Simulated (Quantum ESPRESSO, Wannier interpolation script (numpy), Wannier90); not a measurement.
# MnRh: anisotropy of the anomalous Hall effect, part 2 of 2

The moments of MnRh are set along different axes. Does the Hall vector follow them, and does its size change?

Quantum ESPRESSO and Wannier90; PBE, plane waves, spinors with spin–orbit coupling; Wannier interpolation.

So far. Step 6 (Sums over the zone): On the meshes from coarse to fine the spin Hall component z:xy at 300 K reads 514, 523 and 516 (hbar/e) S/cm. The last step changes it by about 1 %, so at the Fermi energy the sum has settled for this model. Step 7 (Self-consistent run, Quantum ESPRESSO): The run ends ferromagnetic, in the typed pattern.

### 8. Subspace and localisation

Level of this step: PBE plane-wave DFT on spinors with spin-orbit coupling, PseudoDojo norm-conserving fully relativistic potentials; Wannier functions (Wannier90).

Wannier90 is run for this member, with up to 200 localisation steps.

Contents of w.win:

```
num_wann = 36
num_bands = 74
exclude_bands = 1-16
dis_win_max = 65.84
dis_froz_max = 22.14
dis_num_iter = 200
dis_conv_tol = 1e-7
dis_mix_ratio = 0.8
num_iter = 200
conv_tol = 1e-6
conv_window = 4
num_print_cycles = 50
guiding_centres = true
spinors = true
spn_formatted = true
write_u_matrices = true
begin projections
f=0.000000,0.000000,0.000000:s;p;d
f=0.500000,0.500000,0.500000:s;p;d
end projections
begin unit_cell_cart
ang
 2.77892965 0.00000000 0.00000000
 0.00000000 2.77892965 0.00000000
 0.00000000 0.00000000 3.56000000
end unit_cell_cart
begin atoms_frac
Mn 0.00000000 0.00000000 0.00000000
Rh 0.50000000 0.50000000 0.50000000
end atoms_frac
mp_grid = 5 5 4
begin kpoints
 0.0000000000 0.0000000000 0.0000000000
 0.0000000000 0.0000000000 0.2500000000
 0.0000000000 0.0000000000 0.5000000000
 ... (the rest of the uniform mesh)
end kpoints
```

Started as:

```bash
$ OMP_NUM_THREADS=1 mpirun -n 4 wannier90.x w > wannier90.out
```

The program printed:

```text
[excerpt: banners, tables of k-points and intermediate centres left out]
                                    SYSTEM
                                    ------
                              Lattice Vectors (Ang)
                    a_1     2.778930   0.000000   0.000000
                    a_2     0.000000   2.778930   0.000000
                    a_3     0.000000   0.000000   3.560000
                   Unit Cell Volume:      27.49192  (Ang^3)
                        Reciprocal-Space Vectors (Ang^-1)
                    b_1     2.261009   0.000000   0.000000
[...]
 All done: wannier90 exiting
```

Read from the output:

| Property | Result |
| --- | --- |
| gauge-invariant spread | 23.91 Å² |
| diagonal spread | 0.003880 Å² |
| off-diagonal spread | 5.780 Å² |
| total spread | 29.69 Å² |

Interpolated by postw90 (geninterp) along a path through the zone, the model misses the run's bands near the Fermi energy by 14 meV r.m.s. (106 meV at most).

### 9. Sums over the zone

The same sums are made on Wannier90's model.

Contents of berry.in:

```
seed = w
model = wannier90
reduce_mesh = true
fermi_energy = 19.13899
temperature = 300
threads = 4
electrons = 16
moments = 3.372 0.000 0.000  0.143 -0.000 -0.000
meshes = 30 30 24  60 60 48  90 90 72
outer_window = 10.92 65.84
frozen_window = 10.92 22.14
broadening = 0.2
plane = -0.0 -0.5 -0.5  0 1 0  0 0 1
plane_points = 61
node_window = 0.2
node_mesh = 14
```

Started as:

```bash
$ python berry.py berry.in
```

The program printed:

```text
Wannier interpolation of Berry-phase quantities

 bands 74, functions 36, k-points 100 (5 5 4), neighbours 6
 states in the outer window: 69 to 73; frozen: 20 to 24
 subspace: Omega_I = 23.9078 A^2 [...]; least singular value of the projections 1.65e-01; [...]; share on the trial orbitals 0.9918
 total spread 29.6918 A^2
   n      centre (A)                     spread (A^2)
   1    0.0069   -0.6176   -0.0039     0.8471
   2   -0.6164    0.0228    0.0072     0.8460
   3    0.0033   -0.0026    0.6277     0.8852
   4   -0.0058    0.0033   -0.6280     0.8812
   5   -0.6208   -0.0025    0.0020     0.8490
   6    0.6214   -0.0057   -0.0032     0.8497
[...]
sums are averaged over 8 operations of the point group (4 with time reversal)
 Fermi level of the model for 16 electrons at 300 K: 19.1488 eV (+10 meV from the typed one)
 model ready after 19 s

 anomalous Hall conductivity at the Fermi level (S/cm)
   mesh            T = 0: yz          zx          xy    |  T: yz          zx          xy       seconds   points summed
   30   30   24      -1325.9         0.0         0.0  |      -966.0         0.0         0.0      15.2     21600
   60   60   48      -1243.2         0.0         0.0  |     -1242.7         0.0         0.0      21.1     34300
   90   90   72       -918.0         0.0         0.0  |      -977.7         0.0         0.0      64.8    100000
 mesh 30 30 24: spin Hall z:xy x:yz y:zx      87.0     554.2    -209.9; orbital    1838.3    2263.2    2133.8; Nernst   0.446   0.000   0.000
 mesh 60 60 48: spin Hall z:xy x:yz y:zx     117.0     533.3    -151.5; orbital    1865.1    2199.7    2229.2; Nernst   2.831   0.000   0.000
 mesh 90 90 72: spin Hall z:xy x:yz y:zx     147.6     503.7    -173.0; orbital    1848.2    2172.0    2058.7; Nernst   2.115   0.000   0.000
 largest part removed by the averaging on the shifted mesh 30 30 24 (noise of model and mesh): ahc 30, shc 138, ohc 60

 at the Fermi level, T = 300 K: states below 16.000, density of states 2.492 /eV a cell
 anomalous Nernst conductivity yz zx xy (A/(m K)):     2.115     0.000     0.000
 plasma energies xx yy zz (eV):    5.975    6.050    6.823
 spin moment of the model (muB):    3.550    0.000    0.000
 orbital moment about the atoms (muB):   0.0084   0.0000   0.0000
 spin Hall conductivity ((hbar/e) S/cm); rows current, columns field
   x         0.0        0.0        0.0
             0.0        0.0      503.7
             0.0     -553.4        0.0
   y         0.0        0.0    -2238.7
             0.0        0.0        0.0
          -173.0        0.0        0.0
   z         0.0      147.6        0.0
          -449.8        0.0        0.0
             0.0        0.0        0.0
 orbital (atom-centred) Hall conductivity ((hbar/e) S/cm); rows current, columns field
   x         0.0        0.0        0.0
             0.0        0.0     2172.0
             0.0    -2215.5        0.0
   y         0.0        0.0    -2067.8
             0.0        0.0        0.0
          2058.7        0.0        0.0
   z         0.0     1848.2        0.0
         -1721.7        0.0        0.0
             0.0        0.0        0.0
[...]
curvature map on 61 x 61 points: largest |Omega| x y z (A^2)      592.0      371.3      615.7

 touching points of neighbouring bands within 0.2 eV: 40 found (9 s; the search isn't exhaustive)
    k (fractional)              lower band  E-EF (eV)  Chern number
   0.0027   0.4431  -0.4981       14       0.014 line or unresolved
   0.0842  -0.0001   0.5000       19      -0.170       +1
   0.0000   0.0046  -0.4237       19      -0.190 line or unresolved
   0.4821   0.0997   0.2959       16       0.158 line or unresolved
   0.4537  -0.0002  -0.4999       15       0.164 line or unresolved
   0.1510  -0.0359  -0.3065       17       0.112 line or unresolved
   0.4980   0.0280  -0.3552       16       0.179 line or unresolved
   0.3614   0.2086   0.1699       16       0.090 line or unresolved
  -0.0741  -0.4595   0.4351       16       0.186 line or unresolved
  -0.1548  -0.0321   0.2978       17       0.146 line or unresolved
   0.4332   0.4295  -0.0682       12      -0.018       +1
  -0.4238  -0.4061  -0.0685       12      -0.164 line or unresolved
  -0.1357   0.0399  -0.3241       17       0.030 line or unresolved
  -0.4211   0.4327  -0.0019       12       0.071       -1
  -0.3922  -0.4995  -0.1133       13      -0.162       -1
   0.0614  -0.0007  -0.3523       18      -0.058       -1
   0.1091   0.0001   0.4222       19      -0.016       -1
   0.4533  -0.1185  -0.4959       16       0.083 line or unresolved
  -0.3921   0.4992   0.1118       13      -0.158       -1
  -0.4951   0.4691   0.0674       12       0.152 line or unresolved
  -0.1508   0.0349   0.3054       17       0.118 line or unresolved
  -0.4215  -0.4121   0.0689       12      -0.129       +1
  -0.4915  -0.0521  -0.4977       15       0.166 line or unresolved
   0.4205  -0.4334   0.0025       12       0.069       +1
   0.0000  -0.4016  -0.2114       16      -0.078 line or unresolved
  -0.4535   0.1196   0.4978       16       0.082 line or unresolved
   0.4987  -0.0013  -0.3567       14      -0.025 line or unresolved
  -0.0899   0.4596  -0.4404       16       0.166 line or unresolved
   0.1419   0.0379   0.3176       17       0.064 line or unresolved
   0.0884  -0.4613   0.4357       16       0.177 line or unresolved
   0.0000   0.3986   0.2036       16      -0.092 line or unresolved
   0.0014  -0.0400   0.3725       18      -0.195 line or unresolved
  -0.1103  -0.0001   0.4225       19      -0.011       +1
   0.4773   0.0511   0.3994       15       0.168 line or unresolved
   0.4860   0.0793  -0.3046       16       0.136 line or unresolved
  -0.0843   0.0001  -0.4999       19      -0.170 line or unresolved
   0.1437  -0.0375   0.3140       17       0.077 line or unresolved
   0.1561   0.0343  -0.2989       17       0.140 line or unresolved
   0.4988  -0.0038   0.3564       14      -0.028 line or unresolved
   0.4529   0.1190  -0.4989       16       0.080 line or unresolved

 done after 133 s
```

Run time: 2.2 min. Hardware: 4 threads; peak memory 0.45 GiB; 7.8 min of CPU time.

The model follows the run's bands within 1.5 eV of the Fermi energy to 14 meV r.m.s. and 106 meV at worst, inside the 50 and 400 meV that were set as limits.

On the meshes from coarse to fine the Hall conductivity along the spin axis at 300 K reads -966, -1243 and -978 S/cm. The last step changes it by about 27 %, so the sum is not converged.

On the meshes from coarse to fine the spin Hall component x:yz at 300 K reads 554, 533 and 504 (hbar/e) S/cm. The last step changes it by about 6 %, in the same direction as the step before and not much less, so it is still drifting.

T = 300 K, mesh [90, 90, 72]. Table of anomalous Hall conductivity, yz by shift of the Fermi energy, zero at the neutral filling:

shift of the Fermi energy (eV), anomalous Hall conductivity, yz (S/cm) and a bar from the least value:
```
    -1.50       1542 ###########################
    -1.40       1792 #############################
    -1.35       1841 ##############################
    -1.25       1692 ############################
    -1.20       1530 ###########################
    -1.10       1083 ######################
    -1.00        443 ################
    -0.95        324 ##############
    -0.85        251 ##############
    -0.75       -152 #########
    -0.70       -409 #######
    -0.60       -835 ##
    -0.55       -910 ##
    -0.45       -979 #
    -0.35       -891 ##
    -0.30       -774 ###
    -0.20       -672 ####
    -0.10       -717 ####
    -0.05       -814 ###
     0.00       -978 #
     0.05      -1064 
     0.10       -952 #
     0.20       -833 ##
     0.30       -806 ###
     0.35       -787 ###
     0.45       -638 ####
     0.55       -393 #######
     0.60       -303 ########
     0.70       -274 ########
     0.75       -239 #########
     0.85       -118 ##########
     0.95       -162 #########
     1.00       -174 #########
     1.10       -259 ########
     1.20       -525 ######
     1.25       -500 ######
     1.35       -575 #####
     1.40       -500 ######
     1.50       -494 ######
```

T = 300 K, mesh [90, 90, 72]. Spin Hall conductivity, x:yz against shift of the Fermi energy, zero at the neutral filling:

```csv
shift of the Fermi energy (eV),"spin Hall conductivity, x:yz ((hbar/e) S/cm)"
-1.50,236
-1.40,245
-1.35,206
-1.25,122
-1.20,47.1
-1.10,-177
-1.00,-347
-0.95,-254
-0.85,98.6
-0.75,308
-0.70,411
-0.60,628
-0.55,676
-0.45,690
-0.35,650
-0.30,599
-0.20,504
-0.10,456
-0.05,468
0.00,504
0.05,524
0.10,511
0.20,519
0.30,438
0.35,372
0.45,238
0.55,162
0.60,138
0.70,114
0.75,107
0.85,96.1
0.95,80.7
1.00,71.4
1.10,44.8
1.20,-0.3
1.25,-58.6
1.35,-59.1
1.40,-24.1
1.50,-6.5
```

### 10. Side by side

```csv
run,Hall conductivity along the spin axis (S/cm),"miss along the path near the Fermi energy, r.m.s. (eV)",Hall vector (S/cm)
"spin along (0.00, 0.00, 1.00)",-1205,0.016,"(0, 0, -1205)"
"spin along (1.00, 0.00, 0.00)",-978,0.0138,"(-978, 0, 0)"
```

### 11. Results

```yaml
hall_conductivity_along_the_spin_axis_spin_along_0p00_0p00_1p00: -1205 S/cm
hall_conductivity_along_the_spin_axis_spin_along_1p00_0p00_0p00: -978 S/cm, in doubt
```

The part along the spin axis is -1205 and -978 S/cm for the axes in turn; the spread, 227, is no larger than the last mesh step of the sums (265), so no anisotropy is resolved. In doubt for spin along (1.00, 0.00, 0.00): the Hall value (not converged in the mesh). The free energy is lowest for spin along (1.00, 0.00, 0.00), by 0.11 meV a cell; on these meshes that difference is a rough guide at best. Only the intrinsic part is computed; wherever there are carriers, scattering adds side-jump and skew parts of either sign. The typed magnetic state was kept; it was not shown to be the lowest, and a real sample may order otherwise.

[Logs and program files are shortened in this print: banners, set-up blocks, solver, clock and traceback lines can be left out without a mark of their own.]

[Logs are printed without paths, hosts, clocks, repeated set-up lines and the standing remarks that a program may print on its own settings, such as how far it seeks lower states.]

[Hosts, paths, dates, database ids (printed as entryN), source tags and the programs' standing remarks are cut or masked in the printed files.]

[Where a cell is said to come from a database of computed structures, the database is the Materials Project.]

[Lattice constants of own cells that a recipe calls measured were typed without a cited source.]

[This study's Quantum ESPRESSO runs used version 7.5.]
